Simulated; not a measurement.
**Levels of theory for the phonons of InSe (R3m)**

Aim: how much do the phonons of InSe (R3m) hang on the functional and the potentials, and what does each cost?

Program: an electronic-structure code. Level of theory: DFT PBEsol, scalar-relativistic, plane waves, PAW; PAW set soft_1, in the first sound run; inputs show where later runs differ. Results are calculated unless marked as measured.

The database entry behind the starting cell differs from later determinations by our own check (c about 1.5 % long), so it need not match the best structure at ambient conditions.

### 1. The starting structure

It takes space group R3m (No. 160, trigonal). The conventional cell has a = 4.000 Å, b = 4.000 Å, c = 25.320 Å, α = 90.00°, β = 90.00°, γ = 120.00°. Nearest to In lie 3 Se at 2.64 Å and 1 In at 2.82 Å. Nearest to In lie 3 Se at 2.63 Å and 1 In at 2.82 Å. Nearest to Se lie 3 In at 2.64 Å. Se has 3 In at 2.63 Å nearest. Farther neighbours and most contacts between anions are not listed.

### 2. Relaxation

Harmonic phonons are second derivatives at a point where the forces vanish, and they are wanted at zero stress, so atoms and cell are relaxed first.

input.yaml reads:

```yaml
crystal:
  lattice:
    - [2.0, 1.1547005384, 8.44]
    - [-2.0, 1.1547005384, 8.44]
    - [0.0, -2.3094010768, 8.44]
  atoms:
    - { symbol: In, position: [0.0, 0.0, 0.0] }
    - { symbol: In, position: [0.1114, 0.1114, 0.1114] }
    - { symbol: Se, position: [0.6165, 0.6165, 0.6165] }
    - { symbol: Se, position: [0.8281, 0.8281, 0.8281] }
kpoints:
  mp_grid: { grid: [9, 9, 9] }
hamiltonian:
  xc: pbesol
  pseudopotentials: { kind: paw, paw: { folder: soft_1 }, xc_functional: pbe }
scf:
  occupations: { method: gaussian, width: 0.02 }
output:
  forces: true
  stress: true
  eigenvalues: true
relax:
  adjacent_minimum: "off"
  f_tol: 0.005
  max_steps: 80
  cell: { stress_tol: 0.05 }
```

The run is started by

```bash
$ dft run input.yaml --threads 4 --pin off --max-ram 16384MiB --backend cpu --events-out ev --progress --plain --runs-dir out
```

Numbers of over 12 decimals in the logs are rounded to 6 here.

The log of the run:

```text
basis.fft_grid_basis auto: the FFT boxes are laid along the combinations [[1, 0, -1], [0, 1, -1], [0, 0, 1]] of the cell's own vectors, 4.000, 4.000 and 8.750 Å long. The dense box has 27×27×60 points. Along the cell's own vectors, as sized, it would have 60×60×60, 4.94 times as many. Of the 6 symmetry operations that the crystal satisfies within crystal.symmetry.tolerance (time reversal apart; of a slab, those that  [...]
Engine: dft, aarch64-unknown-linux-gnu
Pseudopotentials: kind: paw
Pseudopotential: In, paw, valence charge 13, recommended cutoff 420 eV (normal), soft_1/In.paw
Pseudopotential: Se, paw, valence charge 16, recommended cutoff 420 eV (normal), soft_1/Se.paw
Functional definition: PBEsol
  exchange = pbesol_x
  correlation = pbesol_c
Crystal: 4 atoms, lattice volume = 116.948 Å³
Basis set: ecut = 420 eV, 2309 PW (Γ), FFT grids on a1−a3, a2−a3, a3, exchange–correlation on 54×54×120 points (8 copies of the dense FFT grid, shifted against one another)
Bands: 35, of which v1, the nominal top of the filled ones, is band 29 counted from 1 (28 counted from 0)
Symmetry: 6 space group operations
Space group: R3m (ITA 160), of the structure as read, at distance tolerance 4.9e-5 Å
k-points: 85 of 729 (time reversal used)
Non-local potential: In, projectors of the file, l = 0: 2, l = 1: 2, l = 2: 2, l = 3: 1
Non-local potential: Se, projectors of the file, l = 0: 2, l = 1: 2, l = 2: 3, l = 3: 1
PAW form: soft (Blöchl's): semilocal exchange-correlation on the pseudo side does not see the compensation charge
PAW frozen core: In, regenerated for the run's functional, and the local potential with it (the file was generated under x = pbe(κ = 0.804, μ = 0.219515), c = pbe(β = 0.066725))
PAW frozen core: Se, regenerated for the run's functional, and the local potential with it (the file was generated under x = pbe(κ = 0.804, μ = 0.219515), c = pbe(β = 0.066725))
PAW one-centre angular grid: In, 590 points (default); XC on 64 Gauss nodes
PAW one-centre angular grid: Se, 590 points (default); XC on 64 Gauss nodes
Initial density: superposition of atomic densities (chi_scale 0.1, normalization cell, long waves kept (reshape's long-wave potential 0.70 eV rms))
Initial wavefunctions: pseudopotential atomic-orbital guess
Functional: x = pbesol(κ = 0.804, μ = 0.123457), c = pbesol(β = 0.046)
SCF iter   1: F=—  HF=-21904.023749 eV  |F-HF|=—  |Δ(HF+E_count)|=         —  Δρ=4.95e-2  dr2=1.53e1  ethr=3.10e-3  ⟨swp⟩=6.8  Hψ=12670  notcnv=0
preconditioner: auto → Resta (q_TF=auto, 2.427 Å⁻¹)  ε∞=3.1  [insulator: Δε(μ)=0.455 eV  Ē_g=14.508 eV  σ=0.020 eV  W_gap=1.00  n_scr=30 (ndim 8)  ℏωp=21.2 eV  f_vac=0.029  D(μ)=0.00/eV (n_scr^D=0)  ε∞_Penn≈3.1]
SCF iter   2: F=—  HF=-21901.476157 eV  |F-HF|=—  |Δ(HF+E_count)|=    2.55e0  Δρ=1.93e-2  dr2=4.86e-1  ethr=3.10e-3  ⟨swp⟩=4.6  Hψ=6529  notcnv=0  defer=96
SCF iter   3: F=—  HF=-21901.331171 eV  |F-HF|=—  |Δ(HF+E_count)|=   1.45e-1  Δρ=1.11e-2  dr2=1.12e-1  ethr=8.38e-4  ⟨swp⟩=3.1  Hψ=6474  notcnv=0  defer=96
SCF iter   4: F=—  HF=-21901.296571 eV  |F-HF|=—  |Δ(HF+E_count)|=   3.46e-2  Δρ=1.47e-3  dr2=5.78e-3  ethr=1.93e-4  ⟨swp⟩=2.9  Hψ=5743  notcnv=0  defer=96
SCF iter   5: F=—  HF=-21901.294290 eV  |F-HF|=—  |Δ(HF+E_count)|=   2.28e-3  Δρ=7.69e-4  dr2=9.41e-4  ethr=9.96e-6  ⟨swp⟩=2.0  Hψ=5758  notcnv=0  defer=96
SCF iter   6: F=—  HF=-21901.294835 eV  |F-HF|=—  |Δ(HF+E_count)|=   5.45e-4  Δρ=1.87e-4  dr2=1.51e-4  ethr=1.62e-6  ⟨swp⟩=2.0  Hψ=3860  notcnv=0  defer=96
SCF iter   7: F=—  HF=-21901.294862 eV  |F-HF|=—  |Δ(HF+E_count)|=   2.66e-5  Δρ=5.36e-5  dr2=1.06e-5  ethr=2.60e-7  ⟨swp⟩=2.0  Hψ=3387  notcnv=0  defer=96
SCF iter   8: F=—  HF=-21901.294879 eV  |F-HF|=—  |Δ(HF+E_count)|=   1.68e-5  Δρ=1.84e-5  dr2=5.83e-7  ethr=1.83e-8  ⟨swp⟩=2.0  Hψ=4476  notcnv=0  defer=96
SCF iter   9: F=—  HF=-21901.294879 eV  |F-HF|=—  |Δ(HF+E_count)|=   3.14e-7  Δρ=6.10e-6  dr2=1.48e-7  ethr=1.72e-10  ⟨swp⟩=11.9  Hψ=15319  notcnv=0
SCF iter  10: F=-21901.294879 eV  HF=-21901.294879 eV  |F-HF|=8.93e-9  |Δ(HF+E_count)|=   2.58e-8  Δρ=2.65e-6  dr2=1.42e-8  ethr=1.72e-10  ⟨swp⟩=4.6  Hψ=11027  notcnv=0
SCF 1 converged in 10 iterations: F = -21901.294879 eV  dr2 = 1.42e-8
  greatest PAW one-centre occupation: 1.000 electrons in one spin orbital (limit 2), on the Se atom at site 3 (counted from 0), in its partial waves of l = 2
relax step   1: F+E_penalty+E_count = -21901.29487908 eV  Δ(F+E_penalty+E_count) = +0.000e0 eV  max|allowed force component| = 3.001e-1 eV/Å  Δτ_max = 0.0000 Å  P = +0.170 GPa  Ω = 116.948 Å³  (10 SCF iters, dr2 threshold 1.00e-7 eV, accepted)
Crystal: 4 atoms, lattice volume = 117.561 Å³
Initial density: handed on by an earlier stage of this run
Initial wavefunctions: those handed on with the density
iter 1 solved again at ethr=8.40e-5 eV; its pass at ethr=3.10e-3 eV (dr2=4.87e-2 eV) is discarded
SCF iter   1: F=—  HF=-21901.264992 eV  |F-HF|=—  |Δ(HF+E_count)|=         —  Δρ=7.96e-3  dr2=5.06e-2  ethr=8.40e-5  ⟨swp⟩=1.8  Hψ=13887  notcnv=0
preconditioner: auto → Resta (q_TF=auto, 2.425 Å⁻¹)  ε∞=3.3  [insulator: Δε(μ)=0.758 eV  Ē_g=13.929 eV  σ=0.020 eV  W_gap=1.00  n_scr=30 (ndim 8)  ℏωp=21.1 eV  f_vac=0.089  D(μ)=0.00/eV (n_scr^D=0)  ε∞_Penn≈3.3]
SCF iter   2: F=—  HF=-21901.249292 eV  |F-HF|=—  |Δ(HF+E_count)|=   1.57e-2  Δρ=3.08e-3  dr2=6.20e-3  ethr=8.40e-5  ⟨swp⟩=2.6  Hψ=5190  notcnv=0
SCF iter   3: F=—  HF=-21901.248326 eV  |F-HF|=—  |Δ(HF+E_count)|=   9.66e-4  Δρ=6.84e-4  dr2=3.49e-4  ethr=1.07e-5  ⟨swp⟩=2.0  Hψ=5612  notcnv=0
SCF iter   4: F=—  HF=-21901.248572 eV  |F-HF|=—  |Δ(HF+E_count)|=   2.46e-4  Δρ=3.15e-4  dr2=1.07e-4  ethr=6.02e-7  ⟨swp⟩=2.0  Hψ=5711  notcnv=0
SCF iter   5: F=—  HF=-21901.248613 eV  |F-HF|=—  |Δ(HF+E_count)|=   4.10e-5  Δρ=5.62e-5  dr2=5.31e-6  ethr=1.84e-7  ⟨swp⟩=2.0  Hψ=5440  notcnv=0
SCF iter   6: F=—  HF=-21901.248615 eV  |F-HF|=—  |Δ(HF+E_count)|=   2.29e-6  Δρ=2.45e-5  dr2=7.76e-7  ethr=9.16e-9  ⟨swp⟩=2.0  Hψ=5440  notcnv=0
SCF iter   7: F=-21901.248616 eV  HF=-21901.248616 eV  |F-HF|=7.08e-8  |Δ(HF+E_count)|=   8.09e-7  Δρ=9.06e-6  dr2=1.28e-7  ethr=6.90e-10  ⟨swp⟩=6.0  Hψ=12847  notcnv=0
SCF 2 converged in 7 iterations: F = -21901.248616 eV  dr2 = 1.28e-7
relax step   2: F+E_penalty+E_count = -21901.24861590 eV  Δ(F+E_penalty+E_count) = +4.626e-2 eV  max|allowed force component| = 9.159e-1 eV/Å  Δτ_max = 0.0878 Å  P = +0.577 GPa  Ω = 117.561 Å³  energy of the carried Pulay correction = -5.757e-5 eV  (7 SCF iters, dr2 threshold 4.00e-7 eV, rejected (line search))
Crystal: 4 atoms, lattice volume = 117.249 Å³
iter 1 solved again at ethr=6.21e-5 eV; its pass at ethr=3.10e-3 eV (dr2=3.60e-2 eV) is discarded
SCF iter   1: F=—  HF=-21901.313435 eV  |F-HF|=—  |Δ(HF+E_count)|=         —  Δρ=6.97e-3  dr2=3.74e-2  ethr=6.21e-5  ⟨swp⟩=2.0  Hψ=13273  notcnv=0
preconditioner: auto → Resta (q_TF=auto, 2.426 Å⁻¹)  ε∞=3.3  [insulator: Δε(μ)=0.531 eV  Ē_g=13.908 eV  σ=0.020 eV  W_gap=1.00  n_scr=30 (ndim 8)  ℏωp=21.1 eV  f_vac=0.079  D(μ)=0.00/eV (n_scr^D=0)  ε∞_Penn≈3.3]
SCF iter   2: F=—  HF=-21901.301360 eV  |F-HF|=—  |Δ(HF+E_count)|=   1.21e-2  Δρ=2.70e-3  dr2=4.80e-3  ethr=6.21e-5  ⟨swp⟩=2.5  Hψ=5158  notcnv=0
SCF iter   3: F=—  HF=-21901.300552 eV  |F-HF|=—  |Δ(HF+E_count)|=   8.08e-4  Δρ=5.41e-4  dr2=1.97e-4  ethr=8.27e-6  ⟨swp⟩=2.0  Hψ=5613  notcnv=0
SCF iter   4: F=—  HF=-21901.300799 eV  |F-HF|=—  |Δ(HF+E_count)|=   2.47e-4  Δρ=1.72e-4  dr2=8.05e-5  ethr=3.40e-7  ⟨swp⟩=2.0  Hψ=5771  notcnv=0
SCF iter   5: F=—  HF=-21901.300800 eV  |F-HF|=—  |Δ(HF+E_count)|=   2.16e-7  Δρ=5.39e-5  dr2=5.53e-6  ethr=1.39e-7  ⟨swp⟩=2.0  Hψ=5440  notcnv=0
SCF iter   6: F=—  HF=-21901.300805 eV  |F-HF|=—  |Δ(HF+E_count)|=   5.18e-6  Δρ=1.91e-5  dr2=6.65e-7  ethr=9.54e-9  ⟨swp⟩=2.0  Hψ=5440  notcnv=0
SCF iter   7: F=—  HF=-21901.300805 eV  |F-HF|=—  |Δ(HF+E_count)|=   5.03e-7  Δρ=8.41e-6  dr2=1.16e-7  ethr=1.15e-9  ⟨swp⟩=2.0  Hψ=4590  notcnv=0
SCF iter   8: F=—  HF=-21901.300805 eV  |F-HF|=—  |Δ(HF+E_count)|=   1.17e-7  Δρ=1.55e-6  dr2=4.62e-9  ethr=2.00e-10  ⟨swp⟩=2.0  Hψ=4590  notcnv=0
SCF iter   9: F=—  HF=-21901.300805 eV  |F-HF|=—  |Δ(HF+E_count)|=   4.34e-9  Δρ=7.62e-7  dr2=6.26e-10  ethr=7.96e-12  ⟨swp⟩=2.0  Hψ=5440  notcnv=0
SCF iter  10: F=—  HF=-21901.300805 eV  |F-HF|=—  |Δ(HF+E_count)|=  5.24e-10  Δρ=2.91e-7  dr2=1.03e-10  ethr=1.08e-12  ⟨swp⟩=2.0  Hψ=5440  notcnv=0
SCF iter  11: F=-21901.300805 eV  HF=-21901.300805 eV  |F-HF|=1.09e-11  |Δ(HF+E_count)|=  1.67e-10  Δρ=8.50e-8  dr2=9.07e-12  ethr=1.00e-12  ⟨swp⟩=4.7  Hψ=10691  notcnv=0
the search or the solves at the SCF's close seem to have found levels that the self-consistency loop had missed (the run counts 1). By its estimate they hold under 1e-12 electrons; where the run keeps them, the occupations were computed again with them
SCF 3 converged in 11 iterations: F = -21901.300805 eV  dr2 = 9.07e-12
relax step   3: F+E_penalty+E_count = -21901.30080532 eV  Δ(F+E_penalty+E_count) = -5.926e-3 eV  max|allowed force component| = 3.333e-2 eV/Å  Δτ_max = 0.0170 Å  P = -0.065 GPa  Ω = 117.249 Å³  energy of the carried Pulay correction = -2.836e-5 eV  (11 SCF iters, accepted)
[...]
relax step   4: F+E_penalty+E_count = -21901.30096264 eV  Δ(F+E_penalty+E_count) = -1.573e-4 eV  max|allowed force component| = 1.253e-2 eV/Å  Δτ_max = 0.0114 Å  P = -0.011 GPa  Ω = 117.545 Å³  energy of the carried Pulay correction = -5.610e-5 eV  (6 SCF iters, dr2 threshold 1.13e-7 eV, accepted)
[...]
relax step   5: F+E_penalty+E_count = -21901.30105586 eV  Δ(F+E_penalty+E_count) = -9.322e-5 eV  max|allowed force component| = 8.820e-4 eV/Å  Δτ_max = 0.0051 Å  P = -0.005 GPa  Ω = 117.316 Å³  energy of the carried Pulay correction = -3.468e-5 eV  (6 SCF iters, dr2 threshold 9.81e-9 eV, accepted)
Initial wavefunctions: pseudopotential atomic-orbital guess (no wavefunctions were taken with the density)
iter 1 solved again at ethr=1.32e-7 eV; its pass at ethr=3.10e-3 eV (dr2=7.68e-5 eV) is discarded
SCF iter   1: F=—  HF=-21901.300891 eV  |F-HF|=—  |Δ(HF+E_count)|=         —  Δρ=1.11e-4  dr2=3.18e-7  ethr=1.32e-7  ⟨swp⟩=3.0  Hψ=20213  notcnv=0
preconditioner: auto → Resta (q_TF=auto, 2.426 Å⁻¹)  ε∞=3.3  [insulator: Δε(μ)=0.575 eV  Ē_g=13.890 eV  σ=0.020 eV  W_gap=1.00  n_scr=30 (ndim 8)  ℏωp=21.1 eV  f_vac=0.077  D(μ)=0.00/eV (n_scr^D=0)  ε∞_Penn≈3.3]
SCF iter   2: F=—  HF=-21901.301043 eV  |F-HF|=—  |Δ(HF+E_count)|=   1.52e-4  Δρ=5.59e-5  dr2=7.96e-8  ethr=5.49e-10  ⟨swp⟩=2.2  Hψ=4923  notcnv=0
SCF iter   3: F=—  HF=-21901.301091 eV  |F-HF|=—  |Δ(HF+E_count)|=   4.76e-5  Δρ=8.80e-7  dr2=3.79e-10  ethr=1.37e-10  ⟨swp⟩=2.0  Hψ=3703  notcnv=0
SCF iter   4: F=—  HF=-21901.301091 eV  |F-HF|=—  |Δ(HF+E_count)|=   6.53e-9  Δρ=1.84e-7  dr2=6.11e-11  ethr=1.00e-12  ⟨swp⟩=5.5  Hψ=12316  notcnv=0
SCF iter   5: F=-21901.301091 eV  HF=-21901.301091 eV  |F-HF|=3.64e-11  |Δ(HF+E_count)|=  3.64e-11  Δρ=9.26e-8  dr2=1.78e-11  ethr=1.00e-12  ⟨swp⟩=4.0  Hψ=10687  notcnv=0
SCF 6 converged in 5 iterations: F = -21901.301091 eV  dr2 = 1.78e-11
relax step   6: F+E_penalty+E_count = -21901.30109098 eV  Δ(F+E_penalty+E_count) = -3.512e-5 eV  max|allowed force component| = 8.931e-4 eV/Å  Δτ_max = 0.0000 Å  P = -0.005 GPa  Ω = 117.316 Å³  stress off target by 5.29e-3 GPa  SCF on the basis re-selected at this cell (its energy is not comparable with the rows above)  (5 SCF iters)
basis re-selected at this cell: Δ(F+E_penalty+E_count) = -3.512e-5 eV, ΔP = -0.000 GPa vs the last step (what re-selecting the basis moved, of the pressure what is left beyond the Pulay correction that the steps carried, after the strain that the cell walked since its last selection, with what the two solves' SCF thresholds leave and, on support functions, any second-order correction that the steps lacked; it is no m [...]
SCF converged after 5 iterations
Free energy (F): -21901.301091 eV
Harris-Foulkes:  -21901.301091 eV  (|F-HF|=3.64e-11)
Internal energy: -21901.301091 eV  (E = F + TS)
E sigma→0 (E₀):  -21901.301091 eV
Fermi energy:    7.140906 eV
--- Per-component energies (eV) ---
  E_band       = -931.252527
  E_kinetic    = 658.503183
  E_local      = -8252.910182  (includes V_loc(G=0)·N_el)
  E_nonlocal   = -48.233816
  E_hartree    = 4002.019987
  E_xc         = -451.759836
  E_vxc        = -358.903979  (∫ρ·V_xc dr)
  E_paw        = -12448.971194  (= ΣΔE_a)
  E_vpaw       = -933.747221  (= ΣTr[D̂ρ^β])
  E_aug_tail   = -0.000478  (compensation charges beyond the density's cutoff)
  E_ewald      = -5362.437466
  E_core_change = 2.488711  (= ΣΔE_core)
  E_smearing   = -0.000000  (= −TS)
  E_closure    = 0.000000  (closes the sum)
  Σ components = -21901.301091   (vs F -21901.301091, Δ=0.00e0)
--- Forces (eV/Å), atoms counted from 1 ---
  atom   1  In    -0.00000000     0.00000000    -0.00064680
  atom   2  In     0.00000000     0.00000000     0.00089295
  atom   3  Se     0.00000000     0.00000000     0.00058011
  atom   4  Se    -0.00000000     0.00000000    -0.00082696
  max |Σ_I F_I| component: 7.12e-7 eV/Å
--- Stress (GPa, compression-positive) ---
       -0.005287       0.000000       0.000000
        0.000000      -0.005287      -0.000000
        0.000000      -0.000000      -0.004191
  P = ⅓ Tr σ = -0.0049 GPa (-0.049 kbar)
--- Band table (eV; the first three rows and the last of 85) ---
  k-point 0: bands = [... 25 lower, 5.6765, 5.6765, 5.7601, 5.7601, 8.5904, 8.9637, 11.2639, 11.2639, ... 2 higher]
  k-point 1: bands = [... 25 lower, 5.3468, 5.5167, 5.6280, 5.8182, 8.8987, 9.5674, 10.6302, 11.3857, ... 2 higher]
  k-point 2: bands = [... 25 lower, 4.9823, 5.1768, 5.3037, 5.9384, 9.0439, 9.2096, 10.9453, 11.1622, ... 2 higher]
  k-point 84: bands = [... 25 lower, 5.0455, 5.4401, 5.7132, 6.8529, 8.1202, 9.5832, 10.6902, 11.3000, ... 2 higher]
--- Relaxed structure (5 steps of the walk, 4 accepted, 1 SCFs on fresh bases) ---
  F+E_penalty+E_count = -21901.30109098 eV   max|allowed force component| = 8.931e-4 eV/Å   (the final SCF, on the basis selected at the relaxed cell)
  cell:  # Å, volume = 117.3164 Å³
    - [2.004643, 1.157381, 8.427407]
    - [-2.004643, 1.157381, 8.427407]
    - [0, -2.314763, 8.427407]
  atoms:
    - { symbol: In, position: [0.000753007, 0.000753007, 0.000753007] }
    - { symbol: In, position: [0.110587, 0.110587, 0.110587] }
    - { symbol: Se, position: [0.616905, 0.616905, 0.616905] }
    - { symbol: Se, position: [0.827755, 0.827755, 0.827755] }
```

Run time: 61 s. Hardware: 4 threads of Arm Neoverse V1, shared host; peak memory 0.59 GiB.

Relaxation path:

```tsv
step	energy less that of the first step (eV)	largest force component (eV/Å)	pressure (GPa)	volume (Å³)
1	0.0000	0.3001	0.17	116.95
2	0.0463	0.9159	0.58	117.56
3	-0.0059	0.0333	-0.07	117.25
4	-0.0061	0.0125	-0.01	117.55
5	-0.0062	0.0009	0.00	117.32
6*	-0.0062	0.0009	0.00	117.32
```

Relaxation steps marked * repeat the geometry before them on a plane-wave basis chosen anew for their cell, so energy and pressure can jump there. Relaxation step 2 was tried and not accepted.

Forces are held to the 6 operations that the run works with; a distortion that breaks them can't arise in this run.

```tsv
conventional cell, symmetrised	before	after	change
a (Å)	4.000	4.009	+0.2 %
b (Å)	4.000	4.009	+0.2 %
c (Å)	25.320	25.282	-0.1 %
volume (Å³/atom)	29.24	29.33	+0.3 %
```

The atoms that moved most (Å, as changes of fractional coordinates times the final cell):

```tsv
atom	dx	dy	dz	length
In2	0.000	0.000	-0.021	0.021
In1	0.000	0.000	0.019	0.019
Se3	0.000	0.000	0.010	0.010
Se4	0.000	0.000	-0.009	0.009
```

Final coordinates:

```xyz
4
Lattice="2.0046 1.1574 8.4274 -2.0046 1.1574 8.4274 0.0000 -2.3148 8.4274" Properties=species:S:1:pos:R:3 pbc="T T T"
In    0.0000    0.0000    0.0190
In    0.0000    0.0000    2.7959
Se    0.0000    0.0000   15.5967
Se    0.0000    0.0000   20.9275
```

Numbers from this step:

```
pressure           : -0.004921 GPa
gap on the k-mesh  : 0.5753 eV
volume per atom    : 29.33 Å³
direct gap on mesh : 0.6009 eV
```

In this step the volume went from 29.24 to 29.33 Å³/atom.

### 3. Tight relaxation

Phonons need a cell at rest on their own settings, so the relaxation is repeated with tight tolerances on forces and stress, using the mesh and the filling of the phonon run that follows.

input.yaml, the sections that differ from step 2:

```yaml
crystal:
  lattice:
    - [2.0046434833, 1.1573814547, 8.4274074337]
    - [-2.0046434833, 1.1573814547, 8.4274074337]
    - [0.0, -2.3147629094, 8.4274074337]
  atoms:
    - { symbol: In, position: [0.0007530067, 0.0007530067, 0.0007530067] }
    - { symbol: In, position: [0.1105868179, 0.1105868179, 0.1105868179] }
    - { symbol: Se, position: [0.6169051857, 0.6169051857, 0.6169051857] }
    - { symbol: Se, position: [0.8277549896, 0.8277549896, 0.8277549896] }
scf:
  occupations: { method: fixed }
relax:
  adjacent_minimum: "off"
  f_tol: 0.001
  max_steps: 60
  cell: { stress_tol: 0.01 }
# kpoints, hamiltonian, output: as in step 2
```

The log of the run:

```text
[...]
Crystal: 4 atoms, lattice volume = 117.316 Å³
Basis set: ecut = 420 eV, 2309 PW (Γ), FFT grids on a1−a3, a2−a3, a3, exchange–correlation on 54×54×120 points (8 copies of the dense FFT grid, shifted against one another)
Bands: 35, of which v1, the nominal top of the filled ones, is band 29 counted from 1 (28 counted from 0)
Symmetry: 6 space group operations
[...]
cell:  # Å, volume = 117.3164 Å³
    - [2.004643, 1.157381, 8.4274074337]
    - [-2.004643, 1.157381, 8.4274074337]
    - [0.0, -2.314763, 8.4274074337]
  atoms:
    - { symbol: In, position: [0.000753007, 0.000753007, 0.000753007] }
    - { symbol: In, position: [0.110587, 0.110587, 0.110587] }
    - { symbol: Se, position: [0.616905, 0.616905, 0.616905] }
    - { symbol: Se, position: [0.8277549896, 0.8277549896, 0.8277549896] }
[key lines of the parts left out:]
SCF converged after 6 iterations
Free energy (F): -21901.301091 eV
Fermi energy:    6.852869 eV
P = ⅓ Tr σ = -0.0049 GPa (-0.049 kbar)
```

Wall time 23 s (4 threads); peak memory 0.58 GiB; 88 s of CPU time.

Little changed from the start: no atom moved by 0.005 Å and no cell edge by 0.1 %.

The largest force component left is 0.89 meV/Å and the pressure is -0.005 GPa, within the tolerances set. The cell now holds 29.33 Å³/atom.

(Part 1 of 2 ends here.)

[Logs are printed without paths, hosts, clocks, repeated set-up lines and the standing remarks that a program may print on its own settings, such as how far it seeks lower states.]

[Hosts, paths, dates, database ids (printed as entryN), source tags and the programs' standing remarks are cut or masked in the printed files.]
